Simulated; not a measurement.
# One crystal, many levels of theory: LaVO4 (P2_1/c), part 2 of 3

Aim: the gap of LaVO4 (P2_1/c) at several levels of theory on one structure, with the time that each takes.

Density functionals, hybrids and G0W0, plane waves, PAW. Known limits of the many-body steps: finite bands, screening cutoff and k mesh; no spin-orbit coupling in G0W0; no spin polarisation; screening cutoff under 40 eV in some runs.

So far. Step 4 (r2SCAN+SOC on the 4×4×4 mesh): Over mesh and listed points the gap is 3.913 eV, from k = (-0.500, 0.000, 0.000) to k = (-0.500, 0.350, 0.000). The least direct gap found is 3.996 eV, at k = (-0.500, 0.100, 0.000). On the 4×4×4 mesh alone the same run gives 3.920 eV, so that mesh misses an edge of r2SCAN+SOC: 3.920 − 3.913 = +0.007 eV.

In doubt: masses and optical values from hybrid runs of this build are listed as unsure (step 8), which bears on the screening that GW takes from such a start.

**6. PBE0 on the 4×2×2 mesh**

PBE0 mixes in a quarter of exact exchange at all distances.

This step: DFT, PBE0, plane waves, PAW.

File input.yaml:

```yaml
crystal:
  lattice:
    - [6.725, 0.0, 0.0]
    - [0.0, 7.2827, 0.0]
    - [-4.9123006198, 0.0, 6.8121466218]
  atoms:
    - { symbol: La, position: [0.827399, 0.157198, 0.723776] }
    - { symbol: La, position: [0.172601, 0.657198, 0.776224] }
    - { symbol: La, position: [0.172601, 0.842802, 0.276224] }
    - { symbol: La, position: [0.827399, 0.342802, 0.223776] }
    - { symbol: V, position: [0.31429, 0.16481, 0.69917] }
    - { symbol: V, position: [0.68571, 0.66481, 0.80083] }
    - { symbol: V, position: [0.68571, 0.83519, 0.30083] }
    - { symbol: V, position: [0.31429, 0.33519, 0.19917] }
    - { symbol: O, position: [0.8171, 0.4979, 0.7446] }
    - { symbol: O, position: [0.1829, 0.9979, 0.7554] }
    - { symbol: O, position: [0.1829, 0.5021, 0.2554] }
    - { symbol: O, position: [0.8171, 0.0021, 0.2446] }
    - { symbol: O, position: [0.6098, 0.2795, 0.3821] }
    - { symbol: O, position: [0.3902, 0.7795, 0.1179] }
    - { symbol: O, position: [0.3902, 0.7205, 0.6179] }
    - { symbol: O, position: [0.6098, 0.2205, 0.8821] }
    - { symbol: O, position: [0.6587, 0.895, 0.4829] }
    - { symbol: O, position: [0.3413, 0.395, 0.0171] }
    - { symbol: O, position: [0.3413, 0.105, 0.5171] }
    - { symbol: O, position: [0.6587, 0.605, 0.9829] }
    - { symbol: O, position: [0.8898, 0.8436, 0.8857] }
    - { symbol: O, position: [0.1102, 0.3436, 0.6143] }
    - { symbol: O, position: [0.1102, 0.1564, 0.1143] }
    - { symbol: O, position: [0.8898, 0.6564, 0.3857] }
kpoints:
  mp_grid: { grid: [4, 2, 2] }
  band_path:
    path:
      - [0.0, 0.0, 0.0]
      - [0.0, 0.5, 0.0]
      - [0.0, 0.5, 0.5]
      - [0.0, 0.0, 0.5]
      - [-0.5, 0.0, 0.5]
      - [-0.5, 0.5, 0.5]
      - [-0.5, 0.5, 0.0]
      - [-0.5, 0.0, 0.0]
      - [-0.5, 0.35, 0.0]
      - [-0.5, 0.1, 0.0]
    npoints: 1
hamiltonian:
  xc: pbe0
scf:
  occupations: { method: fixed }
  n_extra_bands: 12
output:
  eigenvalues: true
```

Started as:

```bash
$ dft run input.yaml --threads 24 --pin off --max-ram 82944MiB --backend cuda --events-out ev --progress --plain --runs-dir out --devices 1 --max-vram 78GiB
```

Numbers of over 12 decimals in the logs are rounded to 6 here.

Log:

```text
[...]
GPUs: using 1 of 1 available (devices: 1).
[...]
Crystal: 24 atoms, lattice volume = 333.633 Å³
Basis set: ecut = 420 eV, 6513 PW (Γ)
Bands: 108, of which v1, the nominal top of the filled ones, is band 96 counted from 1 (95 counted from 0)
Symmetry: 4 space group operations
[...]
k-points: 12 of 16
[...]
E_xc         = -1749.911284
  E_vxc        = -2134.643573  (∫ρ·V_xc dr)
  E_exx        = -661.977099  (= α·E_x^exact, valence–valence)
  E_paw        = -28488.755660  (= ΣΔE_a)
  E_vpaw       = -1351.739510  (= ΣTr[D̂ρ^β])
  E_aug_tail   = 0.040022  (compensation charges beyond the density's cutoff)
  E_ewald      = -12619.089810
  E_core_change = -1.819708  (= ΣΔE_core)
  E_smearing   = -0.000000  (= −TS)
  E_closure    = 0.000000  (closes the sum)
  Σ components = -45769.426152   (vs F -45769.426152, Δ=0.00e0)
--- Band table (eV; the first three rows and the last of 12) ---
[...]
```

Wall time 28 s (1 × NVIDIA GB200 (shared by 2 runs) with 24 threads of Arm Neoverse V2, shared host); peak memory 2.8 GiB; 4.9 min of CPU time.

This step gave:

| Property | Result |
| --- | --- |
| gap | 5.896 eV |
| valence top at | Y_2 |
| conduction bottom at | k = (-0.500, 0.350, 0.000) |
| least direct gap | 5.999 eV |
| exact-exchange fraction | 0.25 |

Over mesh and listed points the gap is 5.896 eV, from k = (-0.500, 0.000, 0.000) to k = (-0.500, 0.350, 0.000). The least direct gap found is 5.999 eV, at k = (-0.500, 0.100, 0.000). On the 4×2×2 mesh alone the same run gives 5.918 eV, so that mesh misses an edge of PBE0: 5.918 − 5.896 = +0.022 eV. PBE0 against HSE06: 5.896 − 5.123 = +0.773 eV, with the same mesh, files and cutoff, and both edges at the same k points.

**7. G0W0@r2SCAN, 2×2×2 mesh, 995 empty bands, screening to 120 eV**

G0W0 replaces the xc potential by a self-energy built once from the orbitals of the start. Levels are corrected in the window of bands that the input names, at points of the mesh.

This step: G0W0 on r2SCAN, plane waves, PAW.

input.yaml, as its differences from that of step 6:

```diff
@@ -31,22 +31,12 @@
 kpoints:
-  mp_grid: { grid: [4, 2, 2] }
-  band_path:
-    path:
-      - [0.0, 0.0, 0.0]
-      - [0.0, 0.5, 0.0]
-      - [0.0, 0.5, 0.5]
-      - [0.0, 0.0, 0.5]
-      - [-0.5, 0.0, 0.5]
-      - [-0.5, 0.5, 0.5]
-      - [-0.5, 0.5, 0.0]
-      - [-0.5, 0.0, 0.0]
-      - [-0.5, 0.35, 0.0]
-      - [-0.5, 0.1, 0.0]
-    npoints: 1
+  mp_grid: { grid: [2, 2, 2] }
 hamiltonian:
-  xc: pbe0
+  xc: r2scan
 scf:
   occupations: { method: fixed }
-  n_extra_bands: 12
-output:
-  eigenvalues: true
+gw:
+  n_empty_bands: 995
+  ecut_chi: 120.0
+  qp_bands: [v4, c4]
+  qp_kpoints: band_edges
+  screening: { model: contour_deformation }
```

Log:

```text
GPUs: using 1 of 1 available (devices: 1).
[...]
Crystal: 24 atoms, lattice volume = 333.633 Å³
Basis set: ecut = 500 eV, 8465 PW (Γ), exchange–correlation on 200×216×256 points (64 copies of the dense FFT grid, shifted against one another)
Bands: 120, of which v1, the nominal top of the filled ones, is band 96 counted from 1 (95 counted from 0)
Symmetry: 4 space group operations
[...]
k-points: 8
[...]
1    98     10.8732   -16.0436    -6.1486   -23.8052  0.7432    12.5264    12.4861  root
     1    99     11.0450   -16.4377    -6.2141   -24.3568  0.7418    12.7964    12.7501  root
[...]
7    97     10.9948   -16.3181    -6.0541   -24.0528  0.7423    12.7200    12.6753  root
     7    98     10.9948   -16.3181    -6.0541   -24.0528  0.7423    12.7200    12.6753  root
     7    99     11.0534   -16.3378    -6.0260   -24.0360  0.7437    12.7690    12.7256  root
     7   100     11.0534   -16.3378    -6.0260   -24.0360  0.7437    12.7690    12.7256  root
[key lines of the parts left out:]
SCF converged after 11 iterations
```

It took 22 s on 1 × NVIDIA GB200 (shared by 2 runs) with 24 threads; peak memory 5.2 GiB; 75 s of CPU time.

Numbers from this step:

```yaml
bands_summed: 1091
rpa_eps_infinity_on_this_mesh_eigenvalues: 3.791, 3.822, 4.307
plane_waves_in_the_screening_matrix: 987
g0w0_gap_over_the_corrected_points: 5.775 eV
k_of_the_valence_top: -0.5, 0, 0
k_of_the_conduction_bottom: -0.5, -0.5, 0
starting_gap_on_the_mesh: 3.930 eV
z_at_the_valence_top: 0.7470
z_at_the_conduction_bottom: 0.7460
least_direct_g0w0_gap_over_the_corrected_points: 5.873 eV
```

Over all 8 irreducible mesh points the G0W0 gap is 5.775 eV, from k = (-0.500, 0.000, 0.000) to k = (-0.500, -0.500, 0.000). The r2SCAN gap of this run on the mesh is 3.930 eV. The two states that bound the G0W0 gap lie that far apart at the start, so the correction of the gap is 5.775 − 3.930 = +1.845 eV.

**8. G0W0@HSE06, 2×2×2 mesh, 462 empty bands, screening to 72 eV**

This step: G0W0 on HSE06, plane waves, PAW.

input.yaml, as its differences from that of step 7:

```diff
@@ -33,3 +33,3 @@
 hamiltonian:
-  xc: r2scan
+  xc: hse06
 scf:
@@ -37,4 +37,4 @@
 gw:
-  n_empty_bands: 995
-  ecut_chi: 120.0
+  n_empty_bands: 462
+  ecut_chi: 72
   qp_bands: [v4, c4]
```

Log:

```text
GPUs: using 1 of 1 available (devices: 1).
[...]
Crystal: 24 atoms, lattice volume = 333.633 Å³
Basis set: ecut = 420 eV, 6513 PW (Γ)
Bands: 120, of which v1, the nominal top of the filled ones, is band 96 counted from 1 (95 counted from 0)
Symmetry: 4 space group operations
[...]
k-points: 8
[...]
1    97     11.4269   -15.4624    -5.3925   -22.2704  0.7779    12.8642    12.8424  root
     1    98     11.4269   -15.4624    -5.3925   -22.2704  0.7779    12.8642    12.8424  root
     1    99     11.6324   -15.8701    -5.4173   -22.7642  0.7755    13.1334    13.1091  root
[...]
7    97     11.5669   -15.6686    -5.2682   -22.3866  0.7773    13.0395    13.0166  root
     7    98     11.5669   -15.6686    -5.2682   -22.3866  0.7773    13.0395    13.0166  root
     7    99     11.6187   -15.7526    -5.2620   -22.4793  0.7781    13.1065    13.0833  root
     7   100     11.6187   -15.7526    -5.2620   -22.4793  0.7781    13.1065    13.0833  root
```

Elapsed: 47 s, on 1 × NVIDIA GB200 (shared by 2 runs) with 24 threads; peak memory 2.9 GiB; 3.2 min of CPU time.

Numbers from this step:

```
bands summed                                    : 558
RPA ε∞ on this mesh (eigenvalues)               : 3.385, 3.401, 3.795
plane waves in the screening matrix             : 453
G0W0 gap over the corrected points              : 6.196 eV
k of the valence top                            : -0.5, 0, 0
k of the conduction bottom                      : -0.5, -0.5, 0
starting gap on the mesh                        : 5.144 eV
Z at the valence top                            : 0.7799
Z at the conduction bottom                      : 0.7805
least direct G0W0 gap over the corrected points : 6.324 eV
```

Over all 8 irreducible mesh points the G0W0 gap is 6.196 eV, from k = (-0.500, 0.000, 0.000) to k = (-0.500, -0.500, 0.000). The HSE06 gap of this run on the mesh is 5.144 eV. The two states that bound the G0W0 gap lie that far apart at the start, so the correction of the gap is 6.196 − 5.144 = +1.052 eV. G0W0@HSE06 against G0W0@r2SCAN with 558 bands (a further run, in the table below): 6.196 − 5.882 = +0.314 eV. The runs also differ in plane-wave cutoff (500 eV and 420 eV), so how much of this comes from the start alone is not known.

**9. G0W0@LDA, 2×2×2 mesh, 462 empty bands, screening to 72 eV**

This step: G0W0 on LDA, plane waves, PAW.

input.yaml, as its differences from that of step 8:

```diff
@@ -33,3 +33,3 @@
 hamiltonian:
-  xc: hse06
+  xc: lda
 scf:
```

Log:

```text
GPUs: using 1 of 1 available (devices: 1).
[...]
Crystal: 24 atoms, lattice volume = 333.633 Å³
Basis set: ecut = 420 eV, 6513 PW (Γ)
Bands: 120, of which v1, the nominal top of the filled ones, is band 96 counted from 1 (95 counted from 0)
Symmetry: 4 space group operations
[...]
k-points: 8
[...]
7    95      6.7514   -25.3872     4.6161   -20.6050  0.7380     6.5850     6.5854  root
     7    96      6.7514   -25.3872     4.6161   -20.6050  0.7380     6.5850     6.5854  root
     7    97     10.5433   -16.4205    -5.9180   -24.6446  0.7375    12.9557    12.8494  root ?
     7    98     10.5433   -16.4205    -5.9180   -24.6446  0.7375    12.9557    12.8494  root ?
     7    99     10.5953   -16.4120    -5.8798   -24.5884  0.7390    12.9950    12.8919  root ?
     7   100     10.5953   -16.4120    -5.8798   -24.5884  0.7390    12.9950    12.8919  root ?
[key lines of the parts left out:]
SCF converged after 11 iterations
```

Run time: 7.9 s. Hardware: 1 × NVIDIA GB200 (shared by 2 runs) with 24 threads; peak memory 2.1 GiB; 22 s of CPU time.

Numbers from this step:

* bands summed: 558
* RPA ε∞ on this mesh (eigenvalues): 4.263, 4.295, 4.872
* plane waves in the screening matrix: 453
* G0W0 gap over the corrected points: 5.867 eV
* k of the valence top: -0.5, 0, 0
* k of the conduction bottom: -0.5, -0.5, 0
* starting gap on the mesh: 3.497 eV
* Z at the valence top: 0.7387
* Z at the conduction bottom: 0.7414
* least direct G0W0 gap over the corrected points: 5.970 eV

Over all 8 irreducible mesh points the G0W0 gap is 5.867 eV, from k = (-0.500, 0.000, 0.000) to k = (-0.500, -0.500, 0.000). The LDA gap of this run on the mesh is 3.497 eV. The two states that bound the G0W0 gap lie that far apart at the start, so the correction of the gap is 5.867 − 3.497 = +2.370 eV. G0W0@LDA against G0W0@HSE06 with 558 bands: 5.867 − 6.196 = −0.329 eV, with the same mesh, files and cutoffs, and both edges at the same k points. The program marks 20 of the 64 corrected levels as in doubt (energies apart), neither edge state among them.

(Part 2 of 3 ends here.)

[Paths, hosts, dates, memory and timing lines, banners, echoed tables and standing remarks are left out of the program output.]

[Logs are printed without paths, hosts, clocks, repeated set-up lines and the standing remarks that a program may print on its own settings, such as how far it seeks lower states.]

[Runs of the session that timed out or met a known fault of the program may be left out.]

[Cells called generated may have been cut or substituted from an entry of the Crystallography Open Database or the Materials Project.]

[Hosts, paths, dates, database ids (printed as entryN), source tags and the programs' standing remarks are cut or masked in the printed files.]

[Where an RPA ε∞ is given, it is that of the G0W0 mesh and is not shown converged in it. Names of k-points follow the symmetry that the program found, which can be lower than the space group named. Band edges on a path are those of the sampled points; other points can move an edge, and change direct to indirect where valleys lie close.]

[Hybrid gaps are those of their k-mesh and are not shown converged in it.]
